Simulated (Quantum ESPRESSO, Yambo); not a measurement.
# Excitons of InS (Pnnm) on ever denser meshes, part 3 of 4

Aim: the absorption spectrum of InS (Pnnm) with electron-hole interaction, and what each part of the kernel does.

Quantum ESPRESSO 7.5 and Yambo 5.3.0; LDA and many-body steps on it, plane waves. Known limits of the many-body steps: not at the basis limit; no spin-orbit coupling; coarse k mesh; bindings not settled in the k mesh.

So far. Step 11 (Finite momentum (q 3)): The lowest state lies at 2.532 eV.

The database entry behind the starting cell differs from later determinations by our own check (old, unrefined inner coordinates), so it need not match the best structure at ambient conditions.

**12. RPA with local fields (no direct term)**

Level of this step: Bethe-Salpeter equation on LDA with a scissors shift, plane waves, norm-conserving pseudopotentials (Yambo).

bse10.in reads:

```
optics
bss
bse
em1s
dipoles
rim_cut
RandQpts= 1000000
RandGvec= 1 RL
Chimod= "HARTREE"
BSKmod= "HARTREE"
BSEmod= "resonant"
BSSmod= "h"
BSENGexx= 30 Ry
BSENGBlk= 6 Ry
% BSEQptR
 1 | 1 |
%
% BSEBands
 43 | 66 |
%
% BEnRange
 0 | 8 | eV
%
% BDmRange
 0.1 | 0.1 | eV
%
BEnSteps= 161
% BLongDir
 1 | 0 | 0 |
%
% BndsRnXs
 1 | 145 |
%
NGsBlkXs= 6 Ry
% LongDrXs
 1 | 1 | 1 |
%
% KfnQP_E
 0.762 | 1.0 | 1.0 |
%
BSHayTrs= -0.02
```

Command:

```
OMP_NUM_THREADS=1 mpirun -n 4 yambo -F bse10.in -J bse10,bse3_W -C bse10 > bse10.log
```

The program printed:

```text
 Yambo, version 5.3.0

 [02] CORE Variables Setup
 =========================

  [... cell, symmetries and grids as in the set-up ...]

  [02.05] Energies & Occupations
  ==============================

  [X] === General ===
  [X] Electronic Temperature                        :  0.000000  0.000000 [eV K]
  [X] Bosonic    Temperature                        :  0.000000  0.000000 [eV K]
  [X] Finite Temperature mode                       : no
  [X] El. density                                   :  0.57973E+24 [cm-3]
[...]
[08.02] BSE solver(s) @q1
  =========================

  [08.03] Haydock Solver in the optics basis @q1 using the hermitian scheme
  =========================================================================

  Accuracy (requested)      : -0.020000 [o/o]

  [WARNING] [EPS_extend] Possible inaccuracy in the EPS prolungation

  [WARNING] [EPS_extend] Possible inaccuracy in the EPS prolungation

  [WARNING] [EPS_extend] Possible inaccuracy in the EPS prolungation

[...]
[WARNING] [EPS_extend] Possible inaccuracy in the EPS prolungation

  [WARNING] [EPS_extend] Possible inaccuracy in the EPS prolungation
  Iterations                :  157

 [11] Game Over & Game summary
```

On 4 MPI ranks of Arm Neoverse V1, shared host.

Numbers from this step:

```
transitions in the window           : 2304
direct gap of the transition levels : 2.813 eV
```

The ε₂ has structure finer than the step of the table below, so its rows give means over 0.2 eV, whole bins alone (the curve runs from 0 to 8 eV). Peaks (eV: height): BSE 3.25: 4.95, 4.40: 18.2, 5.10: 15.7, 6.60: 8.61, 7.10: 8.92; no electron-hole interaction 3.20: 5.98, 4.40: 21.0, 5.10: 15.0, 5.50: 13.4, 6.60: 11.1.

Field along x; broadening 0.1 eV; transition window only. Limits: finite bands, cutoff and mesh; no spin-orbit coupling; coarse k mesh. Table of ε₂ by photon energy; means over each step:

| photon energy (eV) | BSE | no electron-hole interaction |
| --- | --- | --- |
| 0.2 | 0.0595 | 0.0729 |
| 0.4 | 0.0652 | 0.0805 |
| 0.6 | 0.0719 | 0.0896 |
| 0.8 | 0.0799 | 0.101 |
| 1.0 | 0.0895 | 0.114 |
| 1.2 | 0.101 | 0.131 |
| 1.4 | 0.116 | 0.152 |
| 1.6 | 0.135 | 0.181 |
| 1.8 | 0.161 | 0.222 |
| 2.0 | 0.198 | 0.284 |
| 2.2 | 0.258 | 0.392 |
| 2.4 | 0.374 | 0.627 |
| 2.6 | 0.724 | 1.49 |
| 2.8 | 2.25 | 4.54 |
| 3.0 | 2.51 | 5.01 |
| 3.2 | 4.22 | 5.51 |
| 3.4 | 2.82 | 3.02 |
| 3.6 | 1.97 | 3.12 |
| 3.8 | 4.12 | 7.50 |
| 4.0 | 6.98 | 11.0 |
| 4.2 | 10.1 | 12.6 |
| 4.4 | 15.5 | 18.4 |
| 4.6 | 10.1 | 10.4 |
| 4.8 | 7.75 | 8.39 |
| 5.0 | 12.7 | 13.7 |
| 5.2 | 12.7 | 12.0 |
| 5.4 | 10.3 | 12.5 |
| 5.6 | 11.6 | 11.8 |
| 5.8 | 8.62 | 9.18 |
| 6.0 | 6.62 | 8.05 |
| 6.2 | 5.72 | 6.28 |
| 6.4 | 4.85 | 6.61 |
| 6.6 | 8.09 | 10.6 |
| 6.8 | 6.98 | 9.24 |
| 7.0 | 8.23 | 9.57 |
| 7.2 | 7.48 | 7.44 |
| 7.4 | 6.49 | 6.80 |
| 7.6 | 5.70 | 6.02 |
| 7.8 | 6.41 | 5.68 |

**13. One G vector in the direct term**

bse11.in reads:

```
optics
bss
bse
em1s
dipoles
rim_cut
RandQpts= 1000000
RandGvec= 1 RL
Chimod= "HARTREE"
BSKmod= "SEX"
BSEmod= "resonant"
BSSmod= "d"
BSENGexx= 30 Ry
BSENGBlk= 1 RL
% BSEQptR
 1 | 1 |
%
% BSEBands
 47 | 58 |
%
% BEnRange
 0 | 6 | eV
%
% BDmRange
 0.1 | 0.1 | eV
%
BEnSteps= 121
% BLongDir
 1 | 0 | 0 |
%
% BndsRnXs
 1 | 145 |
%
NGsBlkXs= 6 Ry
% LongDrXs
 1 | 1 | 1 |
%
% KfnQP_E
 0.762 | 1.0 | 1.0 |
%
WRbsWF
```

Command:

```
OMP_NUM_THREADS=1 mpirun -n 4 yambo -F bse11.in -J bse11,bse3_W -C bse11 > bse11.log
```

The program printed:

```text
 Yambo, version 5.3.0

 [02] CORE Variables Setup
 =========================

  [... cell, symmetries and grids as in the set-up ...]

  [02.05] Energies & Occupations
  ==============================

  [X] === General ===
  [X] Electronic Temperature                        :  0.000000  0.000000 [eV K]
  [X] Bosonic    Temperature                        :  0.000000  0.000000 [eV K]
  [X] Finite Temperature mode                       : no
  [X] El. density                                   :  0.57973E+24 [cm-3]
  [X] Fermi Level                                   :  8.619364 [eV]

  [X] === Gaps and Widths ===
  [X] Conduction Band Min                           :  1.440231 [eV]
  [X] Valence Band Max                              :  0.000000 [eV]
  [X] Filled Bands                                  :   54
  [X] Empty Bands                                   :   55  250
  [X] Direct Gap                                    :  2.051053 [eV]
  [X] Direct Gap localized at k                     :   7
  [X] Indirect Gap                                  :  1.440231 [eV]
  [X] Indirect Gap between kpts                     :   7   1
  [X] Last valence band width                       :  1.701791 [eV]
  [X] 1st conduction band width                     :  1.155914 [eV]

 [03] Transferred momenta grid and indexing
 ==========================================

 IBZ Q-points                                      :   9
 BZ  Q-points                                      :  16

 K/Q-points units:
 rlu = crystal or reduced units; cc = cartesian coordinates; iku = interal k-units

 Q [1]          [rlu]:  0.000000  0.000000  0.000000
 Q [2]          [rlu]:  0.000000  0.000000  0.250000
 Q [3]          [rlu]:  0.000000  0.000000 -0.500000
[...]
[K+QP] === Gaps and Widths ===
  [K+QP] Conduction Band Min                        :  2.202231 [eV]
  [K+QP] Valence Band Max                           :  0.000000 [eV]
  [K+QP] Filled Bands                               :   54
  [K+QP] Empty Bands                                :   55  250
  [K+QP] Direct Gap                                 :  2.813053 [eV]
  [K+QP] Direct Gap localized at k                  :   7
  [K+QP] Indirect Gap                               :  2.202231 [eV]
  [K+QP] Indirect Gap between kpts                  :   7   1
  [K+QP] Last valence band width                    :  1.701791 [eV]
  [K+QP] 1st conduction band width                  :  1.155914 [eV]

  [coarse-grid] Minimum Bare Gap        [ev]:  1.440231
  [coarse-grid] Minimum Gap Correction  [ev]:  0.762000

  Eqp @ K [1]
  -114.3981 -114.3980 -114.3966 -114.3966  -73.0069  -73.0068  -73.0058  -73.0057
  -72.99960 -72.99954 -72.99789 -72.99782 -72.96196 -72.96182 -72.94001 -72.93988
  -14.26568 -14.18915 -14.03623 -13.87065 -13.84774 -13.83969 -13.82316 -13.79133
[...]
Eqp @ K [2]
[...]
Eqp @ K [3]
[...]
Eqp @ K [4]
[...]
Eqp @ K [5]
[...]
[... 3 further k-points ...]
  Eqp @ K [9]
[...]
18.39504  18.39504  19.15442  19.15443  19.54221  19.54222  19.83374  19.83374
   20.45241  20.45241  21.03669  21.03669  21.50758  21.50758  22.22528  22.22529

 [06] Dipoles
 ============

  [06.01] Setup: observables and procedures
  =========================================

  [WARNING] [r,Vnl^pseudo] included in position and velocity dipoles.

  [WARNING] In case H contains other non local terms, these are neglected

 [07] Static Dielectric Matrix
 =============================

    [08.01.05.02] Main kernel loop
    ==============================

    [08.01.05.03] Wave-Function Phases
    ==================================

    [BSE] WF phases found       :  69.44444 [o/o]

   [08.01.06] BSE solver(s) @q1
   ============================

   [08.01.07] Diago Solver @q1
   ===========================

 [11] Game Over & Game summary
```

The run ended normally, though the input holds a fault or crude settings.

The fault put into this input: one G vector in the direct term.

**14. Empty states on the mesh, 4×2×4 mesh, 103 bands**

This step: Quantum ESPRESSO 7.5; DFT, LDA, plane waves, norm-conserving pseudopotentials.

pw.in reads:

```
&control
  calculation = 'nscf'
  prefix = 'x'
  outdir = 'o'
  pseudo_dir = 'pseudo'
/
&system
  ibrav = 0
  nat = 8
  ntyp = 2
  ecutwfc = 80.0
  nbnd = 103
  force_symmorphic = .true.
/
&electrons
  conv_thr = 1e-9
  electron_maxstep = 80
  diago_full_acc = .true.
  diago_thr_init = 5e-6
/
ATOMIC_SPECIES
  In 114.82 In.upf
  S 32.06 S.upf
CELL_PARAMETERS angstrom
  4.4430000000 0.0000000000 0.0000000000
  0.0000000000 10.6420000000 0.0000000000
  0.0000000000 0.0000000000 3.9400000000
ATOMIC_POSITIONS crystal
  In 0.1250000000 0.1210000000 0.0000000000
  In 0.8750000000 0.8790000000 0.0000000000
  In 0.6250000000 0.3790000000 0.5000000000
  In 0.3750000000 0.6210000000 0.5000000000
  S 0.9950000000 0.3550000000 0.0000000000
  S 0.0050000000 0.6450000000 0.0000000000
  S 0.4950000000 0.1450000000 0.5000000000
  S 0.5050000000 0.8550000000 0.5000000000
K_POINTS automatic
  4 2 4 0 0 0
```

Command:

```
OMP_NUM_THREADS=1 mpirun -n 4 pw.x -nk 4 -in pw.in > pw.out
```

The program printed:

```text
[banner, memory and clock lines left out]
Program PWSCF v.7.5 starts

     Atomic positions and unit cell read from directory:
     o/x.save/

     Message from routine setup:
     using ibrav=0 with symmetry is DISCOURAGED, use correct ibrav instead

     G-vector sticks info

     bravais-lattice index     =            0
     lattice parameter (alat)  =       8.3961  a.u.
     unit-cell volume          =    1257.1653 (a.u.)^3
     number of atoms/cell      =            8
     number of atomic types    =            2
     number of electrons       =       108.00
[...]
26.8530  27.0203  27.1713  27.5879  27.8543  28.5763  28.7616

          k = 0.0000 0.0000-0.5638 ( 15194 PWs)   bands (ev):

  -105.7787-105.7787-105.7772-105.7772 -64.3875 -64.3875 -64.3864 -64.3864
[...]
21.0337  21.0338  22.1934  22.1935  22.3263  22.3263  23.5121  23.5121
    23.6219  23.6219  25.8856  25.8856  26.5953  26.5953  26.9676  26.9676
    27.8430  27.8430  27.9254  27.9254  28.2006  28.2006  28.6552

          k = 0.0000-0.2087 0.0000 ( 15142 PWs)   bands (ev):

     [... further k-points ...]

     highest occupied, lowest unoccupied level (ev):     8.7690    9.7942

     XML data file, pseudopotentials, collected wavefunctions
```

It took 66 s on 4 MPI ranks; peak memory 0.91 GiB; 4.4 min of CPU time.

Numbers from this step:

- gap: 1.025 eV
- k of the valence top: -0.5, -0.5, 0
- k of the conduction bottom: -0.5, -0.5, -0.5
- least direct gap: 1.814 eV
- k points computed: 18
- lowest point of the top converged band, above the valence top: 18.30 eV

On this mesh the gap is 1.025 eV.

**15. Conversion and set-up**

This step: Yambo 5.3.0; conversion and set-up on LDA, plane waves, norm-conserving pseudopotentials.

Command:

```
(cd o/x.save; p2y > p2y.log; mv SAVE ../..); yambo > setup.log
```

The program printed:

```text
 Yambo, version 5.3.0

 [02] CORE Variables Setup
 =========================

  [02.01] Unit cells
  ==================

  Cell kind             :  Unknown
  Atoms in the cell     :  In  S
  number of In atoms    :   4
  number of S  atoms    :   4

  List of atomic masses
  Mass of In    :  114.8200
  Mass of S     :  32.06000

  List of atomic coordinates    : [cc]
  In1       :  1.049507  2.433366  0.000000  order 1
  In2       :   7.34655  17.67710   0.00000  order 2
  In3       :  5.247533  7.621866  3.722760  order 3
  In4       :   3.14852  12.48860   3.72276  order 4
[...]
K/Q-points units:
 rlu = crystal or reduced units; cc = cartesian coordinates; iku = interal k-units

 Q [ 1]         [rlu]:  0.000000  0.000000  0.000000
 Q [ 2]         [rlu]:  0.000000  0.000000  0.250000
 Q [ 3]         [rlu]:  0.000000  0.000000 -0.500000
[...]
Q [ 8]         [rlu]:  0.250000  0.000000  0.250000
 Q [ 9]         [rlu]:  0.250000  0.000000 -0.500000
 Q [10]         [rlu]:  0.250000 -0.500000  0.000000
     [... 6 further rows ...]
 Q [17]         [rlu]: -0.500000 -0.500000  0.250000
 Q [18]         [rlu]: -0.500000 -0.500000 -0.500000

  [03.01] X indexes
  =================

   [03.01.01] Sigma indexes
   ========================

 [06] Game Over & Game summary
```

**16. k mesh (4×2×4)**

This step: Bethe-Salpeter equation on LDA with a scissors shift, plane waves, norm-conserving pseudopotentials.

bse13.in reads:

```
optics
bss
bse
em1s
dipoles
rim_cut
RandQpts= 1000000
RandGvec= 1 RL
Chimod= "HARTREE"
BSKmod= "SEX"
BSEmod= "resonant"
BSSmod= "d"
BSENGexx= 30 Ry
BSENGBlk= 4 Ry
% BSEQptR
 1 | 1 |
%
% BSEBands
 45 | 62 |
%
% BEnRange
 0 | 7 | eV
%
% BDmRange
 0.1 | 0.1 | eV
%
BEnSteps= 141
% BLongDir
 1 | 0 | 0 |
%
% BndsRnXs
 1 | 103 |
%
NGsBlkXs= 4 Ry
% LongDrXs
 1 | 1 | 1 |
%
% KfnQP_E
 0.762 | 1.0 | 1.0 |
%
WRbsWF
```

Command:

```
OMP_NUM_THREADS=1 mpirun -n 4 yambo -F bse13.in -J bse13 -C bse13 > bse13.log
```

The program printed:

```text
 Yambo, version 5.3.0

 [02] CORE Variables Setup
 =========================

  [... cell, symmetries and grids as in the set-up ...]

  [02.05] Energies & Occupations
  ==============================

  [X] === General ===
  [X] Electronic Temperature                        :  0.000000  0.000000 [eV K]
  [X] Bosonic    Temperature                        :  0.000000  0.000000 [eV K]
  [X] Finite Temperature mode                       : no
  [X] El. density                                   :  0.57973E+24 [cm-3]
[...]
[08.01.04] Independent Particles properties @q1
   ===============================================

   ==========================================================

   [BSE] Exchange components :   3469
   [BSE] Correlation components :   185   637

    [08.01.05.01] Screened interaction header I/O
    =============================================

    [08.01.05.02] Main kernel loop
    ==============================

    [08.01.05.03] Wave-Function Phases
    ==================================

    [BSE] WF phases found       :  62.50000 [o/o]

   [08.01.06] BSE solver(s) @q1
   ============================

   [08.01.07] Diago Solver @q1
   ===========================

 [11] Game Over & Game summary
```

This step gave:

- transitions in the window: 2560
- direct gap of the transition levels: 2.576 eV
- lowest state: 2.412 eV
- first strong exciton (over a fiftieth of the strongest listed): 2.412 eV
- binding of the lowest state below the direct gap: 0.1639 eV
- Coulomb term of one mesh cell: 0.1962 eV

The binding is 0.84 times the screened Coulomb term of one mesh cell (0.20 eV), so it is not shown settled.

The lowest state lies at 2.412 eV, 0.164 eV under the direct gap.

The window of bands is narrower than in the first exciton run, so this row is not like for like with it.

**17. Empty states on the mesh, 4×2×6 mesh, 103 bands**

This step: Quantum ESPRESSO 7.5; DFT, LDA, plane waves, norm-conserving pseudopotentials.

Changes to pw.in since step 14:

```diff
@@ -37,2 +37,2 @@
 K_POINTS automatic
-  4 2 4 0 0 0
+  4 2 6 0 0 0
```

Command:

```
OMP_NUM_THREADS=1 mpirun -n 4 pw.x -nk 4 -in pw.in > pw.out
```

The program printed:

```text
[banner, memory and clock lines left out]
Program PWSCF v.7.5 starts

     Atomic positions and unit cell read from directory:
     o/x.save/

     Message from routine setup:
     using ibrav=0 with symmetry is DISCOURAGED, use correct ibrav instead

     G-vector sticks info

     bravais-lattice index     =            0
     lattice parameter (alat)  =       8.3961  a.u.
     unit-cell volume          =    1257.1653 (a.u.)^3
     number of atoms/cell      =            8
     number of atomic types    =            2
     number of electrons       =       108.00
[...]
26.1776  26.9840  27.0734  27.7542  28.1307  28.6570  28.7392

          k = 0.0000 0.0000 0.3759 ( 15165 PWs)   bands (ev):

  -105.7787-105.7787-105.7772-105.7772 -64.3875 -64.3875 -64.3864 -64.3863
[...]
21.7834  21.8553  22.2568  22.8534  23.1068  23.5376  23.6503  23.9660
    23.9872  24.1427  24.6820  25.2523  25.2972  25.8465  26.0893  26.2686
    26.2712  26.9357  27.4115  27.5680  27.6550  28.5929  28.8071

          k = 0.0000 0.0000-0.5638 ( 15194 PWs)   bands (ev):

     [... further k-points ...]

     highest occupied, lowest unoccupied level (ev):     8.7690    9.7942

     XML data file, pseudopotentials, collected wavefunctions
```

It took 82 s on 4 MPI ranks; peak memory 0.91 GiB.

Numbers from this step:

| Item | Value |
| --- | --- |
| gap | 1.025 eV |
| k of the valence top | -0.5, -0.5, 0 |
| k of the conduction bottom | -0.5, -0.5, -0.5 |
| least direct gap | 1.814 eV |
| k points computed | 24 |
| lowest point of the top converged band, above the valence top | 18.30 eV |

On this mesh the gap is 1.025 eV.

**18. Conversion and set-up**

This step: Yambo 5.3.0; conversion and set-up on LDA, plane waves, norm-conserving pseudopotentials.

Command:

```
(cd o/x.save; p2y > p2y.log; mv SAVE ../..); yambo > setup.log
```

The program printed:

```text
 Yambo, version 5.3.0

 [02] CORE Variables Setup
 =========================

  [02.01] Unit cells
  ==================

  Cell kind             :  Unknown
  Atoms in the cell     :  In  S
  number of In atoms    :   4
  number of S  atoms    :   4

  List of atomic masses
  Mass of In    :  114.8200
  Mass of S     :  32.06000

  List of atomic coordinates    : [cc]
  In1       :  1.049507  2.433366  0.000000  order 1
  In2       :   7.34655  17.67710   0.00000  order 2
  In3       :  5.247533  7.621866  3.722760  order 3
  In4       :   3.14852  12.48860   3.72276  order 4
[...]
K/Q-points units:
 rlu = crystal or reduced units; cc = cartesian coordinates; iku = interal k-units

 Q [ 1]         [rlu]:  0.000000  0.000000  0.000000
 Q [ 2]         [rlu]:  0.000000  0.000000  0.166667
 Q [ 3]         [rlu]:  0.000000  0.000000  0.333333
[...]
Q [ 8]         [rlu]:  0.000000 -0.500000 -0.500000
 Q [ 9]         [rlu]:  0.250000  0.000000  0.000000
 Q [10]         [rlu]:  0.250000  0.000000  0.166667
     [... 12 further rows ...]
 Q [23]         [rlu]: -0.500000 -0.500000  0.333333
 Q [24]         [rlu]: -0.500000 -0.500000 -0.500000

  [03.01] X indexes
  =================

   [03.01.01] Sigma indexes
   ========================

 [06] Game Over & Game summary
```

[end of part 3 of 4]

[Paths, hosts, dates, memory and timing lines, banners, echoed tables and standing remarks are left out of the program output.]

[Logs are printed without paths, hosts, clocks, repeated set-up lines and the standing remarks that a program may print on its own settings, such as how far it seeks lower states.]

[Runs of the session that timed out or met a known fault of the program may be left out.]

[Hosts, paths, dates, database ids (printed as entryN), source tags and the programs' standing remarks are cut or masked in the printed files.]
